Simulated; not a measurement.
# H_i (antibonding, by C) (−1) in a 108-atom cell of SiC (P6_3mc), part 2 of 2

Aim: the structure, spin and electronic states of H_i (antibonding, by C) in SiC (P6_3mc) with charge −1. The model is a cell of 108 host atoms with 1 H put in.

Plane-wave PAW DFT, r2SCAN; relaxation and single points of a defect supercell at fixed charge in a uniform background.

So far. Step 2 (Relaxing the atoms, r2SCAN): Among the atoms that came to bonding distance: Si51–Si37 2.53 Å (from 3.13); Si51–Si49 2.52 Å (from 3.13); Si51–Si85 2.53 Å (from 3.13).

## 3. Single point on the relaxed structure

Level of this step: plane-wave PAW DFT, r2SCAN; single point of a charged defect supercell on the structure relaxed with r2SCAN; PAW set soft_1.

Defect states can disperse in a cell of this size, so the energy is taken again at a 2×2×2 shifted mesh, on the relaxed structure. This run also reports how far each state near the gap is spread.

The sampling is now a 2×2×2 shifted mesh.

Contents of qm1.point/input.yaml:

```yaml
crystal:
  checkpoint: "../qm1.relax.run"
  host: checkpoint
total_charge: -1
basis:
  ecutwfc: 500
  xc_grid: 2
hamiltonian:
  xc: r2scan
  pseudopotentials: { kind: paw, paw: { folder: soft_1 } }
kpoints:
  mp_grid: { grid: [2, 2, 2], shift: [0.5, 0.5, 0.5] }
scf:
  occupations: { method: fermi_dirac, width: 0.01 }
  max_iter: 80
output:
  forces: true
  eigenvalues: true
  charged_corrections:
    epsilon: [7.09, 7.09, 7.35]
    static_epsilon: [10.43, 10.43, 10.95]
    defect_position: [0.490717, 0.509283, 0.565909]
  eigenstates: { localisation: true }
  populations: true
  band_densities: [{ bands: [v1, v1] }, { bands: [c1, c1] }]
  write_density: true
  write_potential: true
  volumetric_format: npy
checkpoint:
  read: "../qm1.relax.run"
  write: "../qm1.point.run"
  compress: false
  write_wavefunctions: false
  write_every: 100000
```

Launch:

```bash
dft run input.yaml --threads 8 --pin off --max-ram 15073MiB --backend cpu --events-out ev --progress --plain --runs-dir out
```

Numbers of over 12 decimals in the logs are rounded to 6 here.

Log:

```text
[...]
crystal.checkpoint: the structure is that of <dir>, a `relax` run, at its step 13: its result, under r2scan at a charge of -1 e; 109 atoms read, 0 with a starting moment; crystal.structure_sha256 for this input is
[...]
Crystal: 109 atoms, lattice volume = 1167.076 Å³
Basis set: ecut = 500 eV, 29623 PW (Γ), exchange–correlation on 144×144×240 points (8 copies of the dense FFT grid, shifted against one another)
Bands: 326, of which v1, the nominal top of the filled ones, is band 217 counted from 1 (216 counted from 0)
Symmetry: 1 space group operations
[...]
k-points: 4 of 8 (time reversal used)
[...]
SCF iter   7: F=-48132.553174 eV  HF=-48132.553174 eV  |F-HF|=1.67e-10  |Δ(HF+E_count)|=   3.49e-8  Δρ=5.71e-7  dr2=4.22e-9  dr2_τ=2.92e-10  ethr=2.30e-11  ⟨swp⟩=13.5  Hψ=8982  notcnv=0
SCF 1 converged in 7 iterations: F = -48132.553174 eV  dr2 = 4.22e-9
[...]
SCF converged after 7 iterations
Free energy (F): -48132.553174 eV
[...]
Internal energy: -48132.553174 eV  (E = F + TS)
E sigma→0 (E₀):  -48132.553174 eV
Fermi energy:    11.113012 eV
[...]
--- Forces (eV/Å), atoms counted from 1 ---
  atom   1  Si     0.00454464     0.01100928     0.04606272
  atom   2  Si    -0.03078280     0.01257289     0.03436449
  [... 12 atoms left out ...]
  atom  15  Si     0.09268820     0.03154184     0.07855265
  [... 7 atoms left out ...]
  atom  23  C     -0.02562936     0.01916089    -0.02723871
  [... 27 atoms left out ...]
  atom  51  Si     0.02959664    -0.00509495     0.12414367
  [... 1 atom left out ...]
  atom  53  Si     0.05869673    -0.02298810     0.03184533
  [... 3 atoms left out ...]
  atom  57  C     -0.11123575     0.05835282    -0.07347793
  [... 1 atom left out ...]
  atom  59  C     -0.01448911     0.00040984    -0.04763009
  [... 3 atoms left out ...]
  atom  63  Si     0.02324415    -0.10218921     0.06969628
  [... 7 atoms left out ...]
  atom  71  C     -0.02918335     0.00862270    -0.02331031
  [... 29 atoms left out ...]
  atom 101  Si     0.04887650    -0.02984928     0.04064423
  [... 7 atoms left out ...]
  atom 109  H     -0.01715048     0.01230320    -0.04440264
  max |Σ_I F_I| component: 2.16e-2 eV/Å
[...]
F Makov-Payne    = n/a  (the rows are of the electrons' constant alone; dft place-levels tells what screens the charge)
[...]
--- Band table (eV) ---
[...]
[... further k-points left out ...]
--- Löwdin populations: 109 sites ---
  site symbol       q [e]
     0     Si      2.9678
     1     Si      2.9651
  [... 12 atoms left out ...]
    14     Si      2.9785
  [... 7 atoms left out ...]
    22      C      4.9504
  [... 27 atoms left out ...]
    50     Si      3.3328
  [... 1 atom left out ...]
    52     Si      2.9632
  [... 3 atoms left out ...]
    56      C      4.9519
  [... 1 atom left out ...]
    58      C      4.8913
  [... 3 atoms left out ...]
    62     Si      2.9785
  [... 7 atoms left out ...]
    70      C      4.9503
  [... 29 atoms left out ...]
   100     Si      2.9633
  [... 7 atoms left out ...]
   108      H      0.8475
  spilling = 0.010346 (of n_electrons = 434.000000)
--- Band densities, each state counted as filled ---
  window                                       electrons  max residual (eV)  cut levels
  bands: [v1, v1]                               2.000000             3.1e-9           0
  bands: [c1, c1]                               2.000000             1.7e-4           0
```

The job ended after 1.8 min (8 threads of Arm Neoverse V2, shared host; peak memory 8.5 GiB).

Under r2SCAN at a 2×2×2 shifted mesh the largest force component on this structure is 0.16 eV/Å, so it isn't at rest in these settings.

States next to the filling edge at the first k-point, on the run's own zero (eigenstates.tsv). The participation number counts the atoms that a state is spread over, of 109; bands count from 0.

| spin | band | energy (eV) | occupation | participation | largest share on | share |
| --- | --- | --- | --- | --- | --- | --- |
| both | 211 | 8.234 | 2.00 | 66.9 | C20 | 0.03 |
| both | 212 | 8.319 | 2.00 | 75.8 | C104 | 0.02 |
| both | 213 | 8.375 | 2.00 | 72.3 | C81 | 0.03 |
| both | 214 | 8.480 | 2.00 | 63.3 | C67 | 0.04 |
| both | 215 | 8.583 | 2.00 | 72.5 | C67 | 0.03 |
| both | 216 | 10.795 | 2.00 | 15.7 | Si51 | 0.21 |
| both | 217 | 11.670 | 0.00 | 77.0 | Si40 | 0.02 |
| both | 218 | 11.749 | 0.00 | 63.3 | Si64 | 0.03 |
| both | 219 | 12.014 | 0.00 | 78.8 | Si75 | 0.03 |
| both | 220 | 12.148 | 0.00 | 86.2 | Si65 | 0.02 |
| both | 221 | 12.383 | 0.00 | 95.3 | Si51 | 0.02 |

Under r2SCAN at the first k-point of a 2×2×2 shifted mesh, the highest filled state is spread over 16 of 109 atoms, and the lowest empty one, 0.88 eV above it, is spread over 77 of 109 atoms.

Löwdin populations of the atoms near the centre, and their excess over far atoms of the same element, which can also hold differences between inequivalent host sites (the log counts sites from 0):

| atom | distance from the centre (Å) | electrons | excess |
| --- | --- | --- | --- |
| H109 | 1.13 | 0.847 | - |
| C59 | 1.23 | 4.891 | -0.066 |
| Si53 | 1.93 | 2.963 | -0.012 |
| Si101 | 1.93 | 2.963 | -0.012 |
| C23 | 2.32 | 4.950 | -0.007 |
| C71 | 2.32 | 4.950 | -0.007 |
| C57 | 2.34 | 4.952 | -0.005 |
| Si51 | 2.53 | 3.333 | 0.357 |

Smooth density of the highest filled band in the ac plane at fractional y = 0.509, through the centre, with atoms of Si and C within 0.45 Å of it.

Ten steps, logarithmic in the rise over the least value, from '_' (0.00 Å⁻³) to '@' (0.17 Å⁻³), each cell a mean:
```
____________________________......__________________
______________________..::::::....::::....__________
____________________::--::..........::--::..________
__________________::--::--==++++++==--::--::..______
....__..........::==--::**%%%%@@%%%%**::--==--......
....__..........--==++--==##@@@@@@%%++--++==--::....
::::__..::........--++**==--++**++====**++--........
............::--==--::--==++++++++++==--..------::..
__________..--====--..__::--==++====::__..--====--..
______________......________......________......____
____________....__________..--==--..__________....__
____________________________..::..__________....____
__________________________..........________________
____________________________......__________________
____________________________________________________
____________________________________________________
____________________________________________________
____________________________________________________
____________________________________________________
____________________________________________________
____________________________________________________
____________________________________________________
____________________________________________________
____________________________________________________
```
Columns run along a (9.4 Å), rows up along c (15.3 Å). Atoms in or near the plane, at fractional coordinates: Si at (0.11, 0.83), Si at (0.11, 0.17), C at (0.11, 0.71), C at (0.11, 0.04), Si at (0.45, 0.83), Si at (0.44, 0.17), C at (0.44, 0.71), C at (0.44, 0.04), Si at (0.77, 0.83), Si at (0.78, 0.17), C at (0.79, 0.71), C at (0.78, 0.04).

Smooth density of the lowest empty band in the ac plane at fractional y = 0.509, through the centre, with atoms of Si and C within 0.45 Å of it.

Values in units of 1e-3 Å⁻³, 13 rows by 16 columns, each cell a mean:
```
1.6 0.5 1.9 3.7 4.3 2.7 0.8 1.1 2.0 2.0 1.3 0.5 1.0 3.3 4.9 4.0
0.3 0.4 0.6 0.5 0.3 0.3 0.2 0.4 0.5 0.2 0.2 0.4 0.6 0.8 0.5 0.3
0.9 0.5 0.9 0.9 0.8 0.8 0.5 0.6 1.0 0.8 0.6 0.5 0.7 1.2 1.0 0.9
0.6 1.2 0.7 0.4 0.7 0.8 1.0 0.5 0.2 0.3 0.3 1.0 1.1 0.4 0.5 0.6
0.4 0.3 0.4 0.5 0.6 0.5 0.3 0.1 0.2 0.4 0.3 0.2 0.2 0.3 0.5 0.6
0.2 0.1 0.1 0.5 0.8 0.3 0.1 0.1 0.2 0.3 0.2 0.1 0.1 0.3 1.0 0.6
0.7 1.0 0.8 0.7 1.1 0.5 0.1 0.2 0.4 0.3 0.4 0.6 0.6 0.5 0.8 0.7
0.7 0.7 1.4 2.3 2.1 0.9 0.3 0.5 1.1 1.2 0.6 0.4 0.8 1.7 2.6 1.7
2.6 3.5 5.2 4.1 1.3 1.7 1.8 2.8 3.8 1.5 2.3 3.5 4.1 4.8 2.5 1.6
5.2 8.3 8.1 4.2 1.4 3.3 4.7 5.1 4.1 1.7 4.5 9.0 9.7 6.4 2.4 1.8
1.5 3.6 2.5 1.9 2.7 1.9 2.5 2.7 2.4 1.8 1.5 3.2 3.8 2.3 3.8 2.3
1.2 2.0 1.2 0.5 0.3 0.6 2.0 1.3 0.7 1.1 1.0 0.9 1.6 0.7 0.5 0.7
1.2 4.5 5.5 2.8 2.7 2.4 2.7 5.1 3.3 1.6 1.1 3.2 5.3 4.3 3.2 2.2
```
Columns run along a (9.4 Å), rows up along c (15.3 Å). Atoms in or near the plane, at fractional coordinates: Si at (0.11, 0.83), Si at (0.11, 0.17), C at (0.11, 0.71), C at (0.11, 0.04), Si at (0.45, 0.83), Si at (0.44, 0.17), C at (0.44, 0.71), C at (0.44, 0.04), Si at (0.77, 0.83), Si at (0.78, 0.17), C at (0.79, 0.71), C at (0.78, 0.04).

Valence density in the ac plane at fractional y = 0.509, through the centre, with atoms of Si and C within 0.45 Å of it. It is the smooth field of the valence electrons, not physical close to the nuclei.

Ten even steps from '0' (0.1 e/Å³) to '9' (1.5 e/Å³), each cell a mean:
```
01111000011110000011110000
00000000000000000000000000
11111000011111000011110000
11111100111111101111111001
11111000011112111111110000
13432000124432222234421000
48985211369974212469963112
57875312467753212357764213
21112211221110111011122112
00000233100000121000001332
10001477310001464100013774
20002476310013797310013674
00000111100001232100001111
00000000000000000000000000
00000111100000111000001111
10001222110001222100011222
10000111100001121100001111
10001233200001232100001332
32113576421124676421124675
42124666541135666531145666
22112111121122111221122111
13431000024431000124420000
37973100148962000259941001
36873100147852101258842001
```
Columns run along a (9.4 Å), rows up along c (15.3 Å). Atoms in or near the plane, at fractional coordinates: Si at (0.11, 0.83), Si at (0.11, 0.17), C at (0.11, 0.71), C at (0.11, 0.04), Si at (0.45, 0.83), Si at (0.44, 0.17), C at (0.44, 0.71), C at (0.44, 0.04), Si at (0.77, 0.83), Si at (0.78, 0.17), C at (0.79, 0.71), C at (0.78, 0.04).

From the caveats of place-levels on the r2SCAN run of this state at a 2×2×2 shifted mesh, each cut to its opening words:

- charge −1: it parts from the run at its places by a charge that spreads by about 1.6 Å along one vector (1.4 Å or more is wide), by its potential at epsilon [7.09, 7.09, [...]
- charge −1: its alignment with the host at atomic sites is doubtful: the mean over the far sites moves by -0.0586 eV from their farther parts to their nearer, more than [...]

## 4. Outcome

| Quantity | Value |
| --- | --- |
| charge | −1 |
| total moment | none, the run has no spin polarisation |
| energy gained in the first finished relaxation of this state as set up | 5.18 eV, from the start as set up |
| largest displacement from the places given at the start | 1.13 Å |
| neighbours of H109 | C 1.09, Si 1.86, Si 2.38, Si 2.39, Si 2.39, C 2.56, C 2.57, C 2.57 Å |
| highest filled state at the first k-point | spread over 16 of 109 atoms |
| lowest empty state at the first k-point | 0.88 eV above it, spread over 77 of 109 atoms |

What this shows: At charge −1 the cell relaxes by 5.18 eV from its start (a figure that depends in part on that start) in its first finished relaxation; after the last one (r2SCAN) atoms stand up to 1.13 Å from the places given at the start; at the first k-point the highest filled state is spread over 16 of 109 atoms and the lowest empty one lies 0.88 eV above it. place-levels (r2SCAN) holds charge −1 at 0 μB (lowest) and 2 μB (0.49 eV over the lowest), and puts (0/−1) at 2.27 eV above the valence top, with a gap of 2.37 eV. The energy fell by 5.176 eV from the randomly displaced start; against the sites as typed, H109 ends farthest off, by 1.13 Å, once the mean shift is taken out. H109 ends 1.13 Å from where it was put, so the defect's name tells the start alone. Against a neutral run at the same places, place-levels reads the difference in charge as wide (1.56 Å where it is widest against the cell, wide from 1.41 Å); the carrier so read can be that of either run. What this leaves open: r2SCAN makes the gap too small and tends to spread out bound carriers; force components of up to 0.16 eV/Å remain in a run at the final settings.

[Logs are printed without paths, hosts, clocks, repeated set-up lines and the standing remarks that a program may print on its own settings, such as how far it seeks lower states.]

[Hosts, paths, dates, database ids (printed as entryN), source tags and the programs' standing remarks are cut or masked in the printed files.]

[A defect's name tells the site on which it was built; relaxed atoms can leave that site.]

[For some hosts the program warned that the k-mesh of the response run may be too coarse for force constants and the static dielectric constant; such warnings are not shown here.]
